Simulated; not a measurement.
**SnO2 (model structure): what the settings do to the optical spectrum**

Aim: to see which settings the spectrum of SnO2 (model structure) depends on, and what each costs. The cell was made here by substitution or stacking, whether or not such a phase is known.

Calculated with an electronic-structure code; DFT, PBE, plane-wave PAW, default files, scalar-relativistic, independent-particle optical response without local fields.

In doubt: masses and optical values from hybrid runs of this build are listed as unsure, which bears on optical spectra.

**1. Set-up**

The cell holds 3 atoms: 1 Sn and 2 O. Its edges and angles: a = 2.936 Å, b = 2.936 Å, c = 28.469 Å, α = 90.0°, β = 90.0°, γ = 120.0°. All S replaced by O in a single layer of SnS2. Vacuum lies along c. The height across the vacuum is the one that the program set for its solve, not the one typed.

**2. Relaxation**

The structure was built or cut out here, so it is relaxed before any spectrum is computed.

This step: DFT, PBE, plane-wave PAW, default files, scalar-relativistic, relaxation.

File input.yaml:

```yaml
crystal:
  lattice:
    - [2.9364645, 0.0, 0.0]
    - [-1.46823225, 2.54305285, 0.0]
    - [0.0, 0.0, 18.92206428]
  atoms:
    - { symbol: Sn, position: [0.0, 0.0, 0.49999265] }
    - { symbol: O, position: [0.66666667, 0.33333333, 0.56168202] }
    - { symbol: O, position: [0.33333333, 0.66666667, 0.43831798] }
  periodic: [true, true, false]
kpoints:
  mp_grid: { grid: [10, 10, 1] }
scf:
  occupations: { method: fermi_dirac, width: 0.05 }
hamiltonian:
  xc: pbe
  pseudopotentials: { kind: paw }
output:
  forces: true
  stress: true
relax:
  f_tol: 0.02
  max_steps: 50
  cell: {}
```

Launch:

```sh
$ dft run input.yaml --threads 4 --pin off --max-ram 8192MiB --backend cpu --events-out ev --progress --plain --runs-dir out
```

Numbers of over 12 decimals in the logs are rounded to 6 here.

Log:

```text
[...]
F+E_penalty+E_count = -7158.52146783 eV   max|allowed force component| = 2.344e-4 eV/Å   (the final SCF, on the basis selected at the relaxed cell)
  cell:  # Å, volume = 256.7472 Å³
    - [3.227041, 0, 0]
    - [-1.613520, 2.794699, 0]
    - [0, 0, 28.468605]
  atoms:
    - { symbol: Sn, position: [0, 0, 0.332331] }
    - { symbol: O, position: [0.666667, 0.333333, 0.367876] }
    - { symbol: O, position: [0.333333, 0.666667, 0.296785] }
[key lines of the parts left out:]
SCF converged after 6 iterations
Free energy (F): -7158.521468 eV
Fermi energy:    -6.931129 eV
P = ½ c Tr σ = 0.0263 N/m
```

The job ended after 8.8 s (4 threads of AMD EPYC 7B13 (Zen 3), shared host; peak memory 0.59 GiB).

With the open boundary the program solves in a cell lengthened to 28.5 Å along the normal; volumes below are of that cell.

The steps of the relaxation:

```csv
step,energy less that of the first step (eV),largest force component (eV/Å),volume (Å³)
1,0.0000,0.2825,212.59
2,-0.6674,0.0280,233.87
3,-0.8138,0.0644,249.31
4,-0.8158,0.0261,252.03
5,-0.8157,0.0050,252.27
6*,-0.9038,0.0155,252.27
7,-0.9079,0.0004,255.96
8,-0.9075,0.0002,256.75
9*,-0.9114,0.0002,256.75
```

Relaxation steps marked * repeat the geometry before them on a plane-wave basis chosen anew for their cell, so energy and pressure can jump there.

Forces are held to the 12 operations that the run works with; a distortion that breaks them can't arise in this run.

```csv
cell as run,before,after,change
a (Å),2.936,3.227,+9.9 %
b (Å),2.936,3.227,+9.9 %
```

The atoms that moved most (Å, along periodic axes as changes of fractional coordinates times the final cell, across vacuum about the mean position):

```csv
atom,dx,dy,dz,length
O2,0.000,0.000,-0.155,0.155
O3,0.000,0.000,0.155,0.155
```

Final coordinates:

```xyz
3
Lattice="3.2270 0.0000 0.0000 -1.6135 2.7947 0.0000 0.0000 0.0000 28.4686" Properties=species:S:1:pos:R:3
Sn    0.0000    0.0000    9.4610
O     1.6135    0.9316   10.4729
O     0.0000    1.8631    8.4491
```

The relaxation ends with a largest force component of 2.3e-4 eV/Å.

**3. Spectrum**

The spectrum is a sum over vertical transitions between filled and empty bands at the fixed density, so many empty bands are needed.

This step: DFT, PBE, plane-wave PAW, default files, scalar-relativistic, independent-particle optical response without local fields.

File input.yaml:

```yaml
crystal:
  lattice:
    - [3.2270406535, 0.0, 0.0]
    - [-1.6135203267, 2.794699185, 0.0]
    - [0.0, 0.0, 17.02]
  atoms:
    - { symbol: Sn, position: [0.0, 0.0, 0.5] }
    - { symbol: O, position: [0.6666666667, 0.3333333333, 0.559454896] }
    - { symbol: O, position: [0.3333333333, 0.6666666667, 0.440545104] }
kpoints:
  mp_grid: { grid: [9, 9, 1] }
scf:
  occupations: { method: fixed }
hamiltonian:
  xc: pbe
  pseudopotentials: { kind: paw }
output:
  optics:
    e_range: [0, 12]
    de: 0.05
    sigma: 0.05
    nscf_kmesh: { grid: [18, 18, 1] }
    bands: { spectra_wanted_up_to: 12 }
```

Log:

```text
[...]
Crystal: 3 atoms, lattice volume = 153.497 Å³
Basis set: ecut = 420 eV, 3069 PW (Γ)
Bands: 17, of which v1, the nominal top of the filled ones, is band 13 counted from 1 (12 counted from 0)
[...]
k-points: 12 of 81
[...]
SCF 1 converged in 10 iterations: F = -7158.521551 eV  dr2 = 1.84e-14
[...]
SCF converged after 10 iterations
Free energy (F): -7158.521551 eV
[...]
Fermi energy:    -4.283166 eV
[...]
(head of the table of spectra)
# eps_inf(xx yy zz) = 2.006217 2.006217 1.712705
# eps_inf_bands = all
# eps_inf_summed_bands(xx yy zz) = 1.922135 1.922135 1.620437
# eps_inf_completed(xx yy zz) = 2.006217 2.006217 1.712705
# k_sum = mesh_cells
# eps2_relative_error = 0.0022
# eps_inf_relative_error = 0.0043
# f_sum_n_eff(xx yy zz) = 9.268385 9.268385 8.559481 of n_electrons = 26.000000
# f_sum_n_eff_momentum_only(xx yy zz) = 8.632929 8.632929 7.820161
# n_bands = 29
# n_bands_set_by = photon_energy
# valid_up_to_ev = 16.093318
# evaluated_top_ev = 40.300000
# all_electron_strengths = true
# band_completion = completed
# lanczos_steps = 11
# wanted_up_to_ev = 12.000000
# change_inside_cells = 0.0017 (estimated)
```

Run time: 10 s. Hardware: 4 threads; peak memory 0.8 GiB.

Numbers from this step:

* static polarisability along x: 1.363 Å
* onset (0.5 % absorbance, or the direct gap if higher): 3.467 eV
* strongest absorbance peak: 7.804 eV
* peak absorbance: 21.44 %
* least direct gap on the mesh: 3.174 eV
* bands summed: 29
* spectra valid up to: 16.09 eV
* program's estimate of the k-sum error in Im epsilon: 0.22 %
* electrons in the f-sum: 9.268

Table of absorbance of the free sheet, E ∥ x or y by photon energy; read off at these points:

```csv
photon energy (eV),"absorbance of the free sheet, E ∥ x or y (%)"
3.00,0
3.50,0.575
4.00,3.31
4.50,3.19
5.00,3.19
5.50,3.46
6.00,2.66
6.50,5.99
7.00,5.70
7.50,8.66
7.80,21.4
8.00,14.5
8.25,16.2
8.50,10.0
9.00,7.44
9.50,9.78
9.75,10.3
10.00,3.35
10.50,2.62
11.00,4.52
11.50,4.94
12.00,5.92
```

**4. PBE on a coarse mesh, 8×8×1**

A hybrid is affordable only on a coarse mesh and without interpolation, so the base functional is run as a yardstick in that way too.

input.yaml, the sections that differ from step 3:

```yaml
kpoints:
  mp_grid: { grid: [5, 5, 1] }
scf:
  occupations: { method: fixed }
  n_extra_bands: 16
output:
  optics:
    e_range: [0, 12]
    de: 0.05
    sigma: 0.15
    nscf_kmesh: { grid: [8, 8, 1] }
    kdotp_interpolation: "off"
    bands: scf
# crystal, hamiltonian: as in step 3
```

Log:

```text
[...]
Crystal: 3 atoms, lattice volume = 153.497 Å³
Basis set: ecut = 420 eV, 3069 PW (Γ)
Bands: 29, of which v1, the nominal top of the filled ones, is band 13 counted from 1 (12 counted from 0)
[...]
k-points: 5 of 25
[...]
SCF 1 converged in 9 iterations: F = -7158.519073 eV  dr2 = 4.40e-12
[...]
SCF converged after 9 iterations
Free energy (F): -7158.519073 eV
[...]
Fermi energy:    -4.304620 eV
[...]
(head of the table of spectra)
# eps_inf(xx yy zz) = 1.924481 1.924481 1.620708
# eps_inf_bands = summed_by_request
# eps_inf_summed_bands(xx yy zz) = 1.924481 1.924481 1.620708
# k_sum = mesh_points (output.optics.kdotp_interpolation: off)
# eps_inf_relative_error = 0.0158
# f_sum_n_eff(xx yy zz) = 9.265884 9.265884 8.552132 of n_electrons = 26.000000
# f_sum_n_eff_momentum_only(xx yy zz) = 8.632018 8.632018 7.810281
# n_bands = 29
# valid_up_to_ev = 15.914384
# evaluated_top_ev = 40.550000
# all_electron_strengths = true
```

Wall time 1.8 s (4 threads); peak memory 0.42 GiB.

Read-outs, printed or worked out from the files:

```
static polarisability along x : 1.252 Å
least direct gap on the mesh  : 3.173 eV
spectra valid up to           : 15.91 eV
electrons in the f-sum        : 9.266
```

The sum runs over mesh points 0.28 Å⁻¹ apart with no interpolation, so peaks are partly noise of the mesh and static values carry its error.

The absorbance of the free sheet has structure finer than the step of the table below, so its rows give means over 0.5 eV, whole bins alone (the curve runs from 0 to 12 eV). Peaks (eV: height): base run 7.80: 21.4, 9.75: 10.3; PBE on a coarse mesh, 8×8×1 5.25: 7.05, 6.75: 9.29, 7.80: 21.6, 8.35: 17.5, 8.70: 12.9, 9.55: 12.8, 11.65: 6.86.

The runs together. Absorbance of the free sheet against photon energy; means over each step:

```csv
photon energy (eV),base run (%),"PBE on a coarse mesh, 8×8×1 (%)"
2.5,0,0
3.0,0.00840,0
3.5,0.578,0.983
4.0,3.18,2.65
4.5,3.19,1.72
5.0,3.20,5.81
5.5,3.39,2.50
6.0,2.76,1.05
6.5,5.07,6.93
7.0,5.82,5.31
7.5,10.1,10.3
8.0,16.4,13.7
8.5,10.7,13.0
9.0,7.51,6.84
9.5,8.87,9.59
10.0,3.93,2.95
10.5,2.73,2.57
11.0,4.59,5.37
11.5,4.89,4.93
```

The static polarisability goes from 1.36 to 1.25 Å and the least direct gap stays at 3.17 eV, in 17 % of the base run's time. The lines are 0.15 eV wide here and 0.05 eV there, which moves peaks by itself.

**5. Hybrid HSE06**

A hybrid functional mixes in exact exchange, which opens the gap towards quasiparticle values at a higher cost.

This step: DFT, HSE06, plane-wave PAW, default files, scalar-relativistic, independent-particle optical response without local fields.

Edit input.yaml of step 4 so:

```diff
@@ -15,3 +15,3 @@
 hamiltonian:
-  xc: pbe
+  xc: hse06
   pseudopotentials: { kind: paw }
@@ -22,4 +22,3 @@
     sigma: 0.15
-    nscf_kmesh: { grid: [8, 8, 1] }
-    kdotp_interpolation: "off"
+    nscf_kmesh: { grid: [9, 9, 1] }
     bands: scf
```

Log:

```text
[...]
Crystal: 3 atoms, lattice volume = 153.497 Å³
Basis set: ecut = 420 eV, 3069 PW (Γ)
Bands: 29, of which v1, the nominal top of the filled ones, is band 13 counted from 1 (12 counted from 0)
[...]
k-points: 5 of 25
[...]
SCF 4 converged in 3 iterations: F = -7162.104195 eV  dr2 = 3.98e-12
[...]
Free energy (F): -7162.104195 eV
[...]
Fermi energy:    -5.554839 eV
[...]
(head of the table of spectra)
# eps_inf(xx yy zz) = 1.669969 1.669969 1.455918
# eps_inf_bands = summed_by_request
# eps_inf_summed_bands(xx yy zz) = 1.669969 1.669969 1.455918
# k_sum = mesh_points (a hybrid's exchange is known at the k-points alone)
# f_sum_n_eff(xx yy zz) = 10.056912 10.056912 9.157973 of n_electrons = 26.000000
# f_sum_n_eff_momentum_only(xx yy zz) = 7.375889 7.375889 6.637664
# n_bands = 29
# valid_up_to_ev = 14.805435
# evaluated_top_ev = 43.850000
# all_electron_strengths = true
```

It took 3.2 min on 4 threads; peak memory 1.3 GiB.

Read-outs, printed or worked out from the files:

| Property | Result |
| --- | --- |
| static polarisability along x | 0.9074 Å |
| least direct gap on the mesh | 4.715 eV |
| spectra valid up to | 14.81 eV |
| electrons in the f-sum | 10.06 |

The sum runs over mesh points 0.25 Å⁻¹ apart with no interpolation, so peaks are partly noise of the mesh and static values carry its error.

The absorbance of the free sheet has structure finer than the step of the table below, so its rows give means over 0.25 eV, whole bins alone (the curve runs from 0 to 12 eV). Peaks (eV: height): yardstick 5.250: 7.05, 6.750: 9.29, 7.800: 21.6, 8.350: 17.5, 8.700: 12.9, 9.550: 12.8, 11.650: 6.86; hybrid HSE06 5.250: 5.26, 6.500: 7.37, 8.050: 10.6, 9.350: 18.2, 10.000: 19.0, 11.400: 12.5, 11.850: 9.58.

The runs together. Table of absorbance of the free sheet by photon energy; means over each step:

```csv
photon energy (eV),yardstick (%),hybrid HSE06 (%)
3.25,6.8e-4,0
3.50,0.399,0
3.75,4.19,0
4.00,2.38,0
4.25,1.22,0
4.50,1.46,0
4.75,3.89,0.00637
5.00,5.55,1.11
5.25,6.02,4.23
5.50,1.46,0.992
5.75,1.69,1.66
6.00,0.777,2.03
6.25,2.00,6.00
6.50,7.74,6.42
6.75,8.94,1.73
7.00,4.55,0.991
7.25,3.79,2.17
7.50,9.58,1.76
7.75,19.4,3.60
8.00,12.1,9.34
8.25,13.0,6.54
8.50,11.8,2.10
8.75,10.5,4.33
9.00,6.39,8.46
9.25,6.25,15.3
9.50,11.3,14.0
9.75,6.93,9.80
10.00,2.34,17.5
10.25,2.75,11.8
10.50,2.27,9.41
10.75,3.41,7.75
11.00,5.86,6.18
11.25,4.57,8.84
11.50,4.70,9.12
11.75,6.41,7.80
```

Against “PBE on a coarse mesh, 8×8×1”: The static polarisability goes from 1.25 to 0.907 Å and the least direct gap goes from 3.17 to 4.72 eV, at 109 times that run's time.

**6. Sum at the mesh points, 17×17×1**

Without k·p interpolation the sum runs over the mesh points alone, as most programs do it; it is cheaper and noisier.

This step: DFT, PBE, plane-wave PAW, default files, scalar-relativistic, independent-particle optical response without local fields.

Edit input.yaml of step 5 so:

```diff
@@ -10,8 +10,7 @@
 kpoints:
-  mp_grid: { grid: [5, 5, 1] }
+  mp_grid: { grid: [9, 9, 1] }
 scf:
   occupations: { method: fixed }
-  n_extra_bands: 16
 hamiltonian:
-  xc: hse06
+  xc: pbe
   pseudopotentials: { kind: paw }
@@ -21,4 +20,5 @@
     de: 0.05
-    sigma: 0.15
-    nscf_kmesh: { grid: [9, 9, 1] }
-    bands: scf
+    sigma: 0.05
+    nscf_kmesh: { grid: [17, 17, 1] }
+    kdotp_interpolation: "off"
+    bands: { spectra_wanted_up_to: 12 }
```

Log:

```text
[...]
Crystal: 3 atoms, lattice volume = 153.497 Å³
Basis set: ecut = 420 eV, 3069 PW (Γ)
Bands: 17, of which v1, the nominal top of the filled ones, is band 13 counted from 1 (12 counted from 0)
[...]
k-points: 12 of 81
[...]
SCF 1 converged in 10 iterations: F = -7158.521551 eV  dr2 = 1.84e-14
[...]
SCF converged after 10 iterations
Free energy (F): -7158.521551 eV
[...]
Fermi energy:    -4.283166 eV
[...]
(head of the table of spectra)
# eps_inf(xx yy zz) = 2.006143 2.006143 1.712792
# eps_inf_bands = all
# eps_inf_summed_bands(xx yy zz) = 1.922190 1.922190 1.620481
# eps_inf_completed(xx yy zz) = 2.006143 2.006143 1.712792
# k_sum = mesh_points (output.optics.kdotp_interpolation: off)
# eps_inf_relative_error = 0.0034
# f_sum_n_eff(xx yy zz) = 9.270365 9.270365 8.562713 of n_electrons = 26.000000
# f_sum_n_eff_momentum_only(xx yy zz) = 8.634774 8.634774 7.821121
# n_bands = 29
# n_bands_set_by = photon_energy
# valid_up_to_ev = 16.168566
# evaluated_top_ev = 40.100000
# all_electron_strengths = true
# band_completion = completed
# lanczos_steps = 11
# wanted_up_to_ev = 12.000000
```

Run time: 5.5 s. Hardware: 4 threads; peak memory 0.55 GiB.

Read-outs, printed or worked out from the files:

```
static polarisability along x : 1.363 Å
least direct gap on the mesh  : 3.174 eV
spectra valid up to           : 16.17 eV
electrons in the f-sum        : 9.270
```

The sum runs over mesh points 0.13 Å⁻¹ apart with no interpolation, so peaks are partly noise of the mesh and static values carry its error.

The absorbance of the free sheet has structure finer than the step of the table below, so its rows give means over 0.25 eV, whole bins alone (the curve runs from 0 to 12 eV). Peaks (eV: height): base run 7.800: 21.4, 9.750: 10.3; sum at the mesh points, 17×17×1 7.500: 12.6, 7.900: 19.6, 8.100: 13.2, 8.300: 24.7, 8.700: 12.6, 9.150: 11.2, 9.450: 13.0.

The runs together. The absorbance of the free sheet by photon energy; means over each step:

```csv
photon energy (eV),base run (%),"sum at the mesh points, 17×17×1 (%)"
3.00,0.00149,7.6e-4
3.25,0.0683,0.0378
3.50,0.560,0.510
3.75,1.96,2.04
4.00,3.31,3.73
4.25,3.23,3.06
4.50,3.19,1.54
4.75,3.17,5.29
5.00,3.19,2.11
5.25,3.26,3.03
5.50,3.44,3.34
5.75,3.21,4.11
6.00,2.68,1.23
6.25,3.12,4.12
6.50,5.38,5.08
6.75,5.80,5.78
7.00,5.73,6.36
7.25,6.52,5.08
7.50,9.05,9.09
7.75,17.7,18.4
8.00,15.1,13.8
8.25,14.5,16.3
8.50,10.2,7.70
8.75,8.12,9.40
9.00,7.45,6.83
9.25,7.58,6.72
9.50,9.04,9.72
9.75,7.86,7.25
10.00,3.32,3.38
10.25,2.85,3.46
10.50,2.58,2.47
10.75,3.79,3.12
11.00,4.58,5.07
11.25,4.80,4.72
11.50,4.92,4.74
11.75,5.09,4.85
```

The static polarisability stays at 1.36 Å and the least direct gap stays at 3.17 eV, in 53 % of the base run's time.

**7. Spin-orbit coupling**

Does spin-orbit coupling matter here? It needs spinor wave functions, so it costs several times more.

This step: DFT, PBE, plane-wave PAW, default files, with spin-orbit coupling, independent-particle optical response without local fields.

input.yaml, the sections that differ from step 6:

```yaml
hamiltonian:
  xc: pbe
  pseudopotentials: { kind: paw_fr }
magnetization:
  noncollinear: true
  spin_orbit: true
output:
  optics:
    e_range: [0, 12]
    de: 0.05
    sigma: 0.05
    nscf_kmesh: { grid: [18, 18, 1] }
    bands: { spectra_wanted_up_to: 12 }
# crystal, kpoints, scf: as in step 6
```

Log:

```text
[...]
Crystal: 3 atoms, lattice volume = 153.497 Å³
Basis set: ecut = 420 eV, 3069 PW (Γ)
Bands: 34, of which v1, the nominal top of the filled ones, is band 26 counted from 1 (25 counted from 0)
[...]
k-points: 12 of 81
[...]
SCF 1 converged in 9 iterations: F = -7160.653208 eV  dr2 = 9.32e-12
[...]
SCF converged after 9 iterations
Magnetization: |M| = 0.0000 μB,  M = (+0.0000, +0.0000, +0.0000) μB
[...]
Free energy (F): -7160.653208 eV
[...]
Fermi energy:    -4.283989 eV
[...]
(head of the table of spectra)
# eps_inf(xx yy zz) = 2.006852 2.006852 1.713028
# eps_inf_bands = all
# eps_inf_summed_bands(xx yy zz) = 1.918713 1.918713 1.616275
# eps_inf_completed(xx yy zz) = 2.006852 2.006852 1.713028
# k_sum = mesh_cells
# eps2_relative_error = 0.0021
# eps_inf_relative_error = 0.0041
# f_sum_n_eff(xx yy zz) = 9.051862 9.051862 8.324079 of n_electrons = 26.000000
# f_sum_n_eff_momentum_only(xx yy zz) = 8.486385 8.486385 7.650926
# n_bands = 56
# n_bands_set_by = photon_energy
# valid_up_to_ev = 15.716414
# evaluated_top_ev = 39.400000
# all_electron_strengths = true
# band_completion = completed
# lanczos_steps = 12
# wanted_up_to_ev = 12.000000
# change_inside_cells = 0.0015 (estimated)
```

It took 69 s on 4 threads; peak memory 1.5 GiB.

This step gave:

```
static polarisability along x                         : 1.364 Å
onset (0.5 % absorbance, or the direct gap if higher) : 3.469 eV
strongest absorbance peak                             : 7.784 eV
peak absorbance                                       : 21.19 %
least direct gap on the mesh                          : 3.178 eV
bands summed                                          : 56
spectra valid up to                                   : 15.72 eV
program's estimate of the k-sum error in Im epsilon   : 0.21 %
electrons in the f-sum                                : 9.052
```

The runs together. The absorbance of the free sheet by photon energy; read off at these points:

```csv
photon energy (eV),base run (%),spin-orbit coupling (%)
3.000,0,0
3.250,0.0396,0.0425
3.500,0.575,0.570
3.750,1.68,1.84
4.000,3.31,3.31
4.250,3.24,3.23
4.500,3.19,3.19
4.750,3.17,3.17
5.000,3.19,3.19
5.250,3.26,3.26
5.500,3.46,3.45
5.750,3.23,3.24
6.000,2.66,2.67
6.250,3.02,3.49
6.500,5.99,6.27
6.750,5.74,5.74
7.000,5.70,5.75
7.250,6.42,6.55
7.500,8.66,9.04
7.750,19.0,20.3
7.800,21.4,21.0
8.000,14.5,14.0
8.250,16.2,16.1
8.500,10.0,9.97
8.750,8.04,7.97
9.000,7.44,7.37
9.250,7.48,7.40
9.500,9.78,9.72
9.750,10.3,9.68
10.000,3.35,3.34
10.250,2.87,2.90
10.500,2.62,2.62
10.750,4.01,4.40
11.000,4.52,4.63
11.250,4.89,5.23
11.500,4.94,4.94
11.750,4.88,5.86
12.000,5.92,5.03
```

The static polarisability stays at 1.36 Å, the least direct gap hardly moves (3.174 to 3.178 eV), the onset stays at 3.47 eV and the strongest peak goes from 7.80 to 7.78 eV, at 6.6 times the base run's time.

[end of part 1 of 2]

[Logs are printed without paths, hosts, clocks, repeated set-up lines and the standing remarks that a program may print on its own settings, such as how far it seeks lower states.]

[Hosts, paths, dates, database ids (printed as entryN), source tags and the programs' standing remarks are cut or masked in the printed files.]
